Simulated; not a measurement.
**AlCo (Pm-3m): modes against uniaxial strain along [110]**

Wanted: the shifts of the zone-centre modes of AlCo (Pm-3m) with strain.

Calculated with an electronic-structure code; DFT LDA, scalar-relativistic, plane waves, PAW; PAW set soft_1.

Most raw output is cut from this account.

### 1. Set-up

The structure is cubic, space group Pm-3m (No. 221). Conventional cell: a = 2.819 Å, b = 2.819 Å, c = 2.819 Å, α = 90.00°, β = 90.00°, γ = 90.00°. Nearest to Al lie 8 Co at 2.44 Å. Co has 8 Al at 2.44 Å nearest. Farther neighbours are not listed.

### 2. Relaxation

The cell and atoms are relaxed, since residual forces and stress would shift the frequencies.

input.yaml reads:

```yaml
crystal:
  lattice:
    - [2.81940321, 0.0, 0.0]
    - [0.0, 2.81940321, 0.0]
    - [0.0, 0.0, 2.81940321]
  atoms:
    - { symbol: Al, position: [0.0, 0.0, 0.0] }
    - { symbol: Co, position: [0.5, 0.5, 0.5] }
kpoints:
  mp_grid: { grid: [14, 14, 14] }
hamiltonian:
  xc: lda
  pseudopotentials: { kind: paw, paw: { folder: soft_1 }, xc_functional: pbe }
scf:
  occupations: { method: gaussian, width: 0.1 }
output:
  forces: true
  stress: true
  eigenvalues: true
  write_density: true
  write_potential: true
  elf: true
  volumetric_format: npy
relax:
  adjacent_minimum: "off"
  f_tol: 0.005
  max_steps: 80
  cell: { stress_tol: 0.05 }
```

The run is started by

```
$ dft run input.yaml --threads 4 --pin off --max-ram 10240MiB --backend cpu --events-out ev --progress --plain --runs-dir out
```

Wall time 3 s (4 threads of Arm Neoverse V2, shared host); peak memory 0.33 GiB.

This run has no spin polarisation, although Co can carry a moment.

Step by step:

```csv
step,energy less that of the first step (eV),largest force component (eV/Å),pressure (GPa),volume (Å³)
1,0.0000,0.0000,-5.42,22.41
2,-0.0087,0.0000,-2.47,22.07
3,-0.0109,0.0000,0.12,21.79
4,-0.0108,0.0000,0.00,21.80
5*,-0.0106,0.0000,-0.02,21.80
```

Relaxation steps marked * repeat the geometry before them on a plane-wave basis chosen anew for their cell, so energy and pressure can jump there.

Forces are held to the 48 operations that the run works with; a distortion that breaks them can't arise in this run.

```csv
"conventional cell, symmetrised",before,after,change
a (Å),2.819,2.794,-0.9 %
b (Å),2.819,2.794,-0.9 %
c (Å),2.819,2.794,-0.9 %
volume (Å³/atom),11.21,10.90,-2.7 %
```

Final coordinates:

```
Al Co
1.0
     2.79356    0.00000    0.00000
     0.00000    2.79356    0.00000
     0.00000    0.00000    2.79356
Al Co
1 1
Direct
  0.00000 0.00000 0.00000
  0.50000 0.50000 0.50000
```

This step gave:

* pressure: -0.01506 GPa
* volume per atom: 10.90 Å³
* gap on the k-mesh: 0 eV

ELF in the ac plane at fractional y = 0.000, with atoms of Al within 0.2 Å of it. It is the smooth field of the valence electrons, not physical close to the nuclei.

Ten even steps from '_' (0.00) to '@' (0.57):
```
::____::**%%%%%%%%%%**::____
____..==##%%%%%%%%%%##==..__
..::==##%%%%%%%%%%%%%%##==::
++**##%%%%%%%%##%%%%%%%%##**
%%%%%%%%%%%%######%%%%%%%%%%
%%%%%%%%%%##########%%%%%%%%
%%%%%%%%##############%%%%%%
%%%%%%%%%%##########%%%%%%%%
%%%%%%%%%%%%######%%%%%%%%%%
++**##%%%%%%%%##%%%%%%%%##**
..::==##%%%%%%%%%%%%%%##==::
____..==##%%%%%%%%%%##==..__
::____::**%%%%%%%%%%**::____
@@::__..++%%%%%%%%%%++..__::
```
Columns run along a (2.8 Å), rows up along c (2.8 Å). Atoms in or near the plane, at fractional coordinates: Al at (0.00, 0.00).

Valence density in the ac plane at fractional y = 0.000, with atoms of Al within 0.2 Å of it. It is the smooth field of the valence electrons, not physical close to the nuclei.

Ten even steps from '0' (0.05 e/Å³) to '9' (0.30 e/Å³):
```
00147877787410
11367887887631
34678888888764
67788888888877
78888999998888
77888999998887
77788999998877
77888999998887
78888999998888
67788888888877
34678888888764
11367887887631
00147877787410
00136777776310
```
Columns run along a (2.8 Å), rows up along c (2.8 Å). Atoms in or near the plane, at fractional coordinates: Al at (0.00, 0.00).

Electrostatic potential energy in the ac plane at fractional y = 0.000, with atoms of Al within 0.2 Å of it. With pseudopotentials it is smooth inside the atoms' cores, unlike the true potential.

Ten even steps from '_' (-2 eV) to '@' (26 eV):
```
@@@@==____--++++++--____==@@
++==..__..==++**++==..__..==
______..--++******++--..____
____..--++++******++++--..__
----==++++**********++++==--
++++++******************++++
++++**********************++
++++++******************++++
----==++++**********++++==--
____..--++++******++++--..__
______..--++******++--..____
++==..__..==++**++==..__..==
@@@@==____--++++++--____==@@
@@@@++____--++++++--____++@@
```
Columns run along a (2.8 Å; values clipped at the 3rd and 97th percentile), rows up along c (2.8 Å). Atoms in or near the plane, at fractional coordinates: Al at (0.00, 0.00).

In this step the volume went from 11.21 to 10.90 Å³/atom.

### 3. Tight relaxation

Phonons need small forces and stress, so the relaxation is finished with tight tolerances on 16×16×16 k points.

input.yaml, the sections that differ from step 2:

```yaml
crystal:
  lattice:
    - [2.7935581773, 0.0, 0.0]
    - [0.0, 2.7935581773, 0.0]
    - [0.0, 0.0, 2.7935581773]
  atoms:
    - { symbol: Al, position: [0.0, 0.0, 0.0] }
    - { symbol: Co, position: [0.5, 0.5, 0.5] }
kpoints:
  mp_grid: { grid: [16, 16, 16] }
scf:
  occupations: { method: methfessel_paxton, width: 0.2 }
relax:
  adjacent_minimum: "off"
  f_tol: 0.001
  max_steps: 60
  cell: { stress_tol: 0.01 }
# hamiltonian, output: as in step 2
```

Wall time 2.8 s (4 threads); peak memory 0.36 GiB; 9.5 s of CPU time.

Little changed from the start: no atom moved by 0.005 Å and no cell edge by 0.1 %.

Numbers from this step:

```
pressure : 3.10e-4 GPa
```

ELF in the ac plane at fractional y = 0.500, with atoms of Co within 0.2 Å of it. It is the smooth field of the valence electrons, not physical close to the nuclei.

Values, 14 rows by 14 columns:
```
0.49 0.48 0.47 0.44 0.39 0.35 0.31 0.30 0.31 0.35 0.39 0.44 0.47 0.48
0.48 0.47 0.43 0.35 0.27 0.21 0.18 0.16 0.18 0.21 0.27 0.35 0.43 0.47
0.47 0.44 0.35 0.25 0.21 0.19 0.18 0.17 0.18 0.19 0.21 0.25 0.35 0.44
0.45 0.39 0.27 0.21 0.22 0.26 0.28 0.28 0.28 0.26 0.22 0.21 0.27 0.39
0.43 0.35 0.21 0.19 0.26 0.37 0.45 0.49 0.45 0.37 0.26 0.19 0.21 0.35
0.42 0.31 0.18 0.18 0.28 0.45 0.64 0.72 0.64 0.45 0.28 0.18 0.18 0.31
0.41 0.30 0.16 0.17 0.28 0.49 0.72 0.81 0.72 0.49 0.28 0.17 0.16 0.30
0.42 0.31 0.18 0.18 0.28 0.45 0.64 0.72 0.64 0.45 0.28 0.18 0.18 0.31
0.43 0.35 0.21 0.19 0.26 0.37 0.45 0.49 0.45 0.37 0.26 0.19 0.21 0.35
0.45 0.39 0.27 0.21 0.22 0.26 0.28 0.28 0.28 0.26 0.22 0.21 0.27 0.39
0.47 0.44 0.35 0.25 0.21 0.19 0.18 0.17 0.18 0.19 0.21 0.25 0.35 0.44
0.48 0.47 0.43 0.35 0.27 0.21 0.18 0.16 0.18 0.21 0.27 0.35 0.43 0.47
0.49 0.48 0.47 0.44 0.39 0.35 0.31 0.30 0.31 0.35 0.39 0.44 0.47 0.48
0.50 0.49 0.48 0.47 0.45 0.43 0.42 0.41 0.42 0.43 0.45 0.47 0.48 0.49
```
Columns run along a (2.8 Å), rows up along c (2.8 Å). Atoms in or near the plane, at fractional coordinates: Co at (0.50, 0.50).

Electrostatic potential energy in the ac plane at fractional y = 0.500, with atoms of Co within 0.2 Å of it. With pseudopotentials it is smooth inside the atoms' cores, unlike the true potential.

Ten even steps from '_' (-32 eV) to '@' (16 eV):
```
@@@@@@@@@@@@@@@@@@@@@@@@@@@@
@@@@@@@@@@@@%%%%%%@@@@@@@@@@
@@@@@@@@%%**++==++**%%@@@@@@
@@@@@@%%**--..__..--**%%@@@@
@@@@@@**--__________--**@@@@
@@@@%%++..____..____..++%%@@
@@@@%%==____......____==%%@@
@@@@%%++..____..____..++%%@@
@@@@@@**--__________--**@@@@
@@@@@@%%**--..__..--**%%@@@@
@@@@@@@@%%**++==++**%%@@@@@@
@@@@@@@@@@@@%%%%%%@@@@@@@@@@
@@@@@@@@@@@@@@@@@@@@@@@@@@@@
@@@@@@@@@@@@@@@@@@@@@@@@@@@@
```
Columns run along a (2.8 Å; values clipped at the 3rd and 97th percentile), rows up along c (2.8 Å). Atoms in or near the plane, at fractional coordinates: Co at (0.50, 0.50).

Valence density in the ac plane at fractional y = 0.500, with atoms of Co within 0.2 Å of it. It is the smooth field of the valence electrons, not physical close to the nuclei.

Ten steps, logarithmic in the rise over the least value, from '_' (0 e/Å³) to '@' (53 e/Å³):
```
____________________________
____________________________
__________..........________
________..::--==--::..______
______..::==**##**==::..____
______..--**%%@@%%**--..____
______..==##@@@@@@##==..____
______..--**%%@@%%**--..____
______..::==**##**==::..____
________..::--==--::..______
__________..........________
____________________________
____________________________
____________________________
```
Columns run along a (2.8 Å), rows up along c (2.8 Å). Atoms in or near the plane, at fractional coordinates: Co at (0.50, 0.50).

The forces vanish by symmetry and the pressure is 0.000 GPa, within the tolerances set. The cell now holds 10.90 Å³/atom.

### 4. Zone-centre response at rest

Phonons follow from the second derivative of the energy, found here by linear response.

The modes at rest are the reference of the series.

input.yaml, the sections that differ from step 3:

```yaml
crystal:
  lattice:
    - [2.7933342113, 0.0, 0.0]
    - [0.0, 2.7933342113, 0.0]
    - [0.0, 0.0, 2.7933342113]
  atoms:
    - { symbol: Al, position: [0.0, 0.0, 0.0] }
    - { symbol: Co, position: [0.5, 0.5, 0.5] }
output:
  eigenvalues: true
phonons:
  method: dfpt
# kpoints, hamiltonian, scf: as in step 3
# relax: removed
```

Wall time 6.8 s (4 threads); peak memory 0.64 GiB; 24 s of CPU time.

Numbers from this step:

* sum-rule residual before enforcement: 6.71e-6 eV/Å²
* point group: m-3m
* highest optical mode at the zone centre (no LO-TO term): 345.9 cm⁻¹
* lowest optical zone-centre mode: 345.9 cm⁻¹

Patterns of degenerate modes are one choice out of their space. The modes at Γ (shares of kinetic energy by element, %):

```csv
mode,frequency (cm⁻¹),symmetry,Al %,Co %
1,0.0,acoustic,31,69
2,0.0,acoustic,31,69
3,0.0,acoustic,31,69
4,345.9,T1u,69,31
5,345.9,T1u,69,31
6,345.9,T1u,69,31
```

Displacements in mode 5 (345.9 cm⁻¹), the largest set to 1:
```
Al1  0.00  0.03  1.00
Co2  0.00 -0.01 -0.46
```

Before it was imposed, the acoustic sum rule was missed by 6.7e-6 eV/Å². Small misses are needed for a sound result but don't prove that mesh and cutoff are converged. The lowest optical mode is real, 346 cm⁻¹.

### 5. A member of the series: uniaxial strain of +4 % along [110]

The cell takes a uniaxial strain of +4 % along [110]. The strained length and the angles are held, while the rest of the cell and the atoms relax.

input.yaml, the sections that differ from step 4:

```yaml
crystal:
  lattice:
    - [2.8462643611, 0.0588032188, 0.0]
    - [0.0588032188, 2.8462643611, 0.0]
    - [0.0, 0.0, 2.7653289447]
  atoms:
    - { symbol: Al, position: [0.0, 0.0, 0.0] }
    - { symbol: Co, position: [0.5, 0.5, 0.5] }
  conventional_axes: [[1, 1, 0], [-1, 1, 0], [0, 0, 1]]
output:
  forces: true
  stress: true
  eigenvalues: true
relax:
  adjacent_minimum: "off"
  f_tol: 0.001
  max_steps: 60
  cell: { stress_tol: 0.01, fix: [a, angles] }
# kpoints, hamiltonian, scf: as in step 4
# phonons: removed
```

Run time: 11 s. Hardware: 4 threads; peak memory 0.5 GiB.

Relaxation path:

```csv
step,energy less that of the first step (eV),largest force component (eV/Å),pressure (GPa),volume (Å³)
1,0.0000,0.0000,-4.86,22.39
2,-0.0002,0.0000,-4.47,22.35
3,-0.0003,0.0000,-4.19,22.32
4,-0.0003,0.0000,-4.19,22.32
5*,-0.0002,0.0000,-4.19,22.32
```

Relaxation steps marked * repeat the geometry before them on a plane-wave basis chosen anew for their cell, so energy and pressure can jump there.

The run keeps the 8 symmetry operations that it works with, so distortions that break them were not tested.

```csv
"conventional cell, symmetrised",before,after,change
a (Å),3.942,3.939,-0.1 %
b (Å),4.108,4.108,+0.0 %
c (Å),2.765,2.758,-0.3 %
volume (Å³/atom),11.20,11.16,-0.3 %
```

Final coordinates:

```cif
data_structure
_symmetry_space_group_name_H-M 'P 1'
_symmetry_Int_Tables_number 1
_cell_length_a 2.8457
_cell_length_b 2.8457
_cell_length_c 2.7582
_cell_angle_alpha 90.000
_cell_angle_beta 90.000
_cell_angle_gamma 87.585
_cell_volume 22.32
loop_
_atom_site_label
_atom_site_type_symbol
_atom_site_fract_x
_atom_site_fract_y
_atom_site_fract_z
_atom_site_occupancy
Al1 Al 0.00000 0.00000 0.00000 1
Co2 Co 0.50000 0.50000 0.50000 1
```

Numbers from this step:

```
pressure        : -4.188 GPa
volume per atom : 11.16 Å³
```

The forces vanish by symmetry.

The cell shrank by 0.3 % in volume.

### 6. Modes of this member: uniaxial strain of +4 % along [110]

The zone-centre modes follow for uniaxial strain of +4 % along [110].

input.yaml, the sections that differ from step 5:

```yaml
crystal:
  lattice:
    - [2.8451067249, 0.059960855, 0.0]
    - [0.059960855, 2.8451067249, 0.0]
    - [0.0, 0.0, 2.7581610714]
  atoms:
    - { symbol: Al, position: [0.0, 0.0, 0.0] }
    - { symbol: Co, position: [0.5, 0.5, 0.5] }
output:
  eigenvalues: true
phonons:
  method: dfpt
# kpoints, hamiltonian, scf: as in step 5
# relax: removed
```

It took 29 s on 4 threads; peak memory 1.3 GiB.

This step gave:

```
sum-rule residual before enforcement                    : 2.11e-5 eV/Å²
point group                                             : mmm
highest optical mode at the zone centre (no LO-TO term) : 362.1 cm⁻¹
lowest optical zone-centre mode                         : 297.8 cm⁻¹
```

Patterns of degenerate modes are one choice out of their space. Modes at Γ, with each element's share of the kinetic energy:

```csv
mode,frequency (cm⁻¹),symmetry,Al %,Co %
1,0.0,acoustic,31,69
2,0.0,acoustic,31,69
3,0.0,acoustic,31,69
4,297.8,B2u,69,31
5,332.3,B1u,69,31
6,362.1,B3u,69,31
```

Displacements in mode 4 (297.8 cm⁻¹), the largest set to 1:
```
Al1  1.00  1.00  0.00
Co2 -0.46 -0.46  0.00
```

Displacements in mode 5 (332.3 cm⁻¹), the largest set to 1:
```
Al1  0.00  0.00  1.00
Co2  0.00  0.00 -0.46
```

The lowest optical mode is real, 298 cm⁻¹, and the highest lies at 362.1 cm⁻¹.

Between step 4 and this run (strain 4 %) the value for the highest optical mode at the zone centre (no LO-TO term) moves from 346 cm⁻¹ to 362 cm⁻¹ (+5 %).

### 7. A member of the series: uniaxial strain of -4 % along [110]

The cell takes a uniaxial strain of -4 % along [110]. The strained length and the angles are held, while the rest of the cell and the atoms relax.

input.yaml, the sections that differ from step 6:

```yaml
crystal:
  lattice:
    - [2.7376678905, -0.0560670476, 0.0]
    - [-0.0560670476, 2.7376678905, 0.0]
    - [0.0, 0.0, 2.8404546504]
  atoms:
    - { symbol: Al, position: [0.0, 0.0, 0.0] }
    - { symbol: Co, position: [0.5, 0.5, 0.5] }
  conventional_axes: [[1, 1, 0], [-1, 1, 0], [0, 0, 1]]
output:
  forces: true
  stress: true
  eigenvalues: true
relax:
  adjacent_minimum: "off"
  f_tol: 0.001
  max_steps: 60
  cell: { stress_tol: 0.01, fix: [a, angles] }
# kpoints, hamiltonian, scf: as in step 6
# phonons: removed
```

It took 11 s on 4 threads; peak memory 0.5 GiB; 43 s of CPU time.

Relaxation path:

```csv
step,energy less that of the first step (eV),largest force component (eV/Å),pressure (GPa),volume (Å³)
1,0.0000,0.0000,5.76,21.28
2,-0.0006,0.0000,5.08,21.35
3,-0.0008,0.0000,4.34,21.42
4,-0.0008,0.0000,4.33,21.42
5*,-0.0009,0.0000,4.33,21.42
```

Relaxation steps marked * repeat the geometry before them on a plane-wave basis chosen anew for their cell, so energy and pressure can jump there.

The run keeps the 8 symmetry operations that it works with, so distortions that break them were not tested.

```csv
"conventional cell, symmetrised",before,after,change
a (Å),3.792,3.792,+0.0 %
b (Å),3.951,3.950,-0.0 %
c (Å),2.840,2.860,+0.7 %
volume (Å³/atom),10.64,10.71,+0.7 %
```

Final coordinates:

```xyz
2
Lattice="2.7375 -0.0559 0.0000 -0.0559 2.7375 0.0000 0.0000 0.0000 2.8597" Properties=species:S:1:pos:R:3 pbc="T T T"
Al    0.0000    0.0000    0.0000
Co    1.3408    1.3408    1.4298
```

This step gave:

```yaml
pressure: 4.331 GPa
volume_per_atom: 10.71 Å³
```

The forces vanish by symmetry.

The cell grew by 0.7 % in volume.

### 8. Modes of this member: uniaxial strain of -4 % along [110]

The zone-centre modes follow for uniaxial strain of -4 % along [110].

input.yaml, the sections that differ from step 7:

```yaml
crystal:
  lattice:
    - [2.7375087918, -0.0559079489, 0.0]
    - [-0.0559079489, 2.7375087918, 0.0]
    - [0.0, 0.0, 2.8596917852]
  atoms:
    - { symbol: Al, position: [0.0, 0.0, 0.0] }
    - { symbol: Co, position: [0.5, 0.5, 0.5] }
output:
  eigenvalues: true
phonons:
  method: dfpt
# kpoints, hamiltonian, scf: as in step 7
# relax: removed
```

Run time: 28 s. Hardware: 4 threads; peak memory 1.3 GiB; 1.7 min of CPU time.

Numbers from this step:

```yaml
sum_rule_residual_before_enforcement: 4.17e-5 eV/Å²
highest_optical_mode_at_the_zone_centre_no_lo_to_term: 382.8 cm⁻¹
lowest_optical_zone_centre_mode: 323.7 cm⁻¹
```

Patterns of degenerate modes are one choice out of their space. The modes at Γ (shares of kinetic energy by element, %):

```csv
mode,frequency (cm⁻¹),symmetry,Al %,Co %
1,0.0,acoustic,31,69
2,0.0,acoustic,31,69
3,0.0,acoustic,31,69
4,323.7,B2u,69,31
5,360.4,B1u,69,31
6,382.8,B3u,69,31
```

The lowest optical mode is real, 324 cm⁻¹, and the highest lies at 382.8 cm⁻¹.

For the highest optical mode at the zone centre (no LO-TO term), step 4 gave 346 cm⁻¹; this run, with strain -4 %, gives 383 cm⁻¹ (+11 %).

### 9. All members side by side

The members are set side by side, also those not shown above.

Stress is positive in compression; energies are extrapolated to zero smearing, and E0 is that at rest; the edges not held and the atoms are relaxed in each cell; all runs use 16×16×16 k points and Methfessel-Paxton smearing of 0.2 eV. State of the crystal along the series:

```csv
strain (%),stress along the axis (GPa),free strain along [-110] (%),free strain along [001] (%),E - E0 (meV/atom)
-4,12.99,0.002955,2.376,18.31
-3,9.741,0.01435,1.687,10.29
-2,6.483,0.02176,1.056,4.57
-1,3.25,0.0233,0.4836,1.138
0,3.10e-4,0,0,0
1,-3.264,-0.05387,-0.392,1.137
2,-6.479,-0.1284,-0.7182,4.493
3,-9.588,-0.2102,-1.003,9.975
4,-12.56,-0.2931,-1.259,17.47
```

Optical modes are counted from below at rest and tracked from member to member by their patterns, and modes that stay within 0.3 cm⁻¹ of each other stand once; labels, where given, are those at rest; the edges not held and the atoms are relaxed in each cell; all runs use 16×16×16 k points and Methfessel-Paxton smearing of 0.2 eV. Optical modes along the series:

```csv
strain (%),"optical mode 1 T1u, moving along [110] (cm⁻¹)","optical mode 2 T1u, moving along [001] (cm⁻¹)","optical mode 3 T1u, moving along [-110] (cm⁻¹)"
-4,382.8,360.4,323.7
-3,374.7,356.8,329.9
-2,365.9,353.2,335.6
-1,356.3,349.5,341
0,345.9,345.9,345.9
1,334.5,342.2,350.4
2,322.6,338.8,354.6
3,310.3,335.5,358.5
4,297.8,332.3,362.1
```

Value and slope at zero strain of a cubic (a lower polynomial where under five rows exist) through the rows within 2 % of rest. Slopes at rest:

```csv
mode,frequency (cm⁻¹),shift per percent of strain (cm⁻¹),shift per GPa of compressive stress (cm⁻¹)
"optical mode 1 T1u, moving along [110]",345.8,-10.93,3.35
"optical mode 2 T1u, moving along [001]",345.9,-3.66,1.12
"optical mode 3 T1u, moving along [-110]",345.9,4.71,-1.44
```

### 10. Results

* members: 9
* highest optical mode at the zone centre (no LO-TO term), at rest: 345.9 cm⁻¹
* Young’s modulus along [110]: 326 GPa
* optical mode 1 T1u, moving along [110], shift per percent: -10.93 cm⁻¹
* optical mode 2 T1u, moving along [001], shift per percent: -3.66 cm⁻¹
* optical mode 3 T1u, moving along [-110], shift per percent: 4.71 cm⁻¹

**Reading.** The stress changes by 3.26 GPa for each percent, a Young’s modulus of 326 GPa along [110]. For each percent the free edges respond with -0.04 % along [-110] and -0.44 % along [001]. The strain lowers the symmetry: the level at 345.9 cm⁻¹ splits, into 382.8, 360.4 and 323.7 cm⁻¹ at -4 %. The fastest shift in the table of slopes is -10.9 cm⁻¹ for each percent (optical mode 1 T1u, moving along [110]), or 3.4 cm⁻¹ for each GPa of compressive stress. For small strain, the measured shift of a line that Raman or infrared light can see, divided by its slope, estimates the stress, if the state of stress is of this kind. These are harmonic frequencies at zero temperature: anharmonic shifts, linewidths and thermal expansion are left out. With no gap, or one that is small against the smearing, the frequencies hang on the k mesh and the smearing, most of all near Kohn anomalies. The runs are without spin polarisation, although Co often carries a moment. The PAW files were made for PBE; the program adapts parts of them to the functional of the run, but their partial waves stay those of PBE, an approximation that was not tested in this session. Only the zone centre was solved, so an instability at another wavevector cannot show here.

[Logs are printed without paths, hosts, clocks, repeated set-up lines and the standing remarks that a program may print on its own settings, such as how far it seeks lower states.]

[Hosts, paths, dates, database ids (printed as entryN), source tags and the programs' standing remarks are cut or masked in the printed files.]
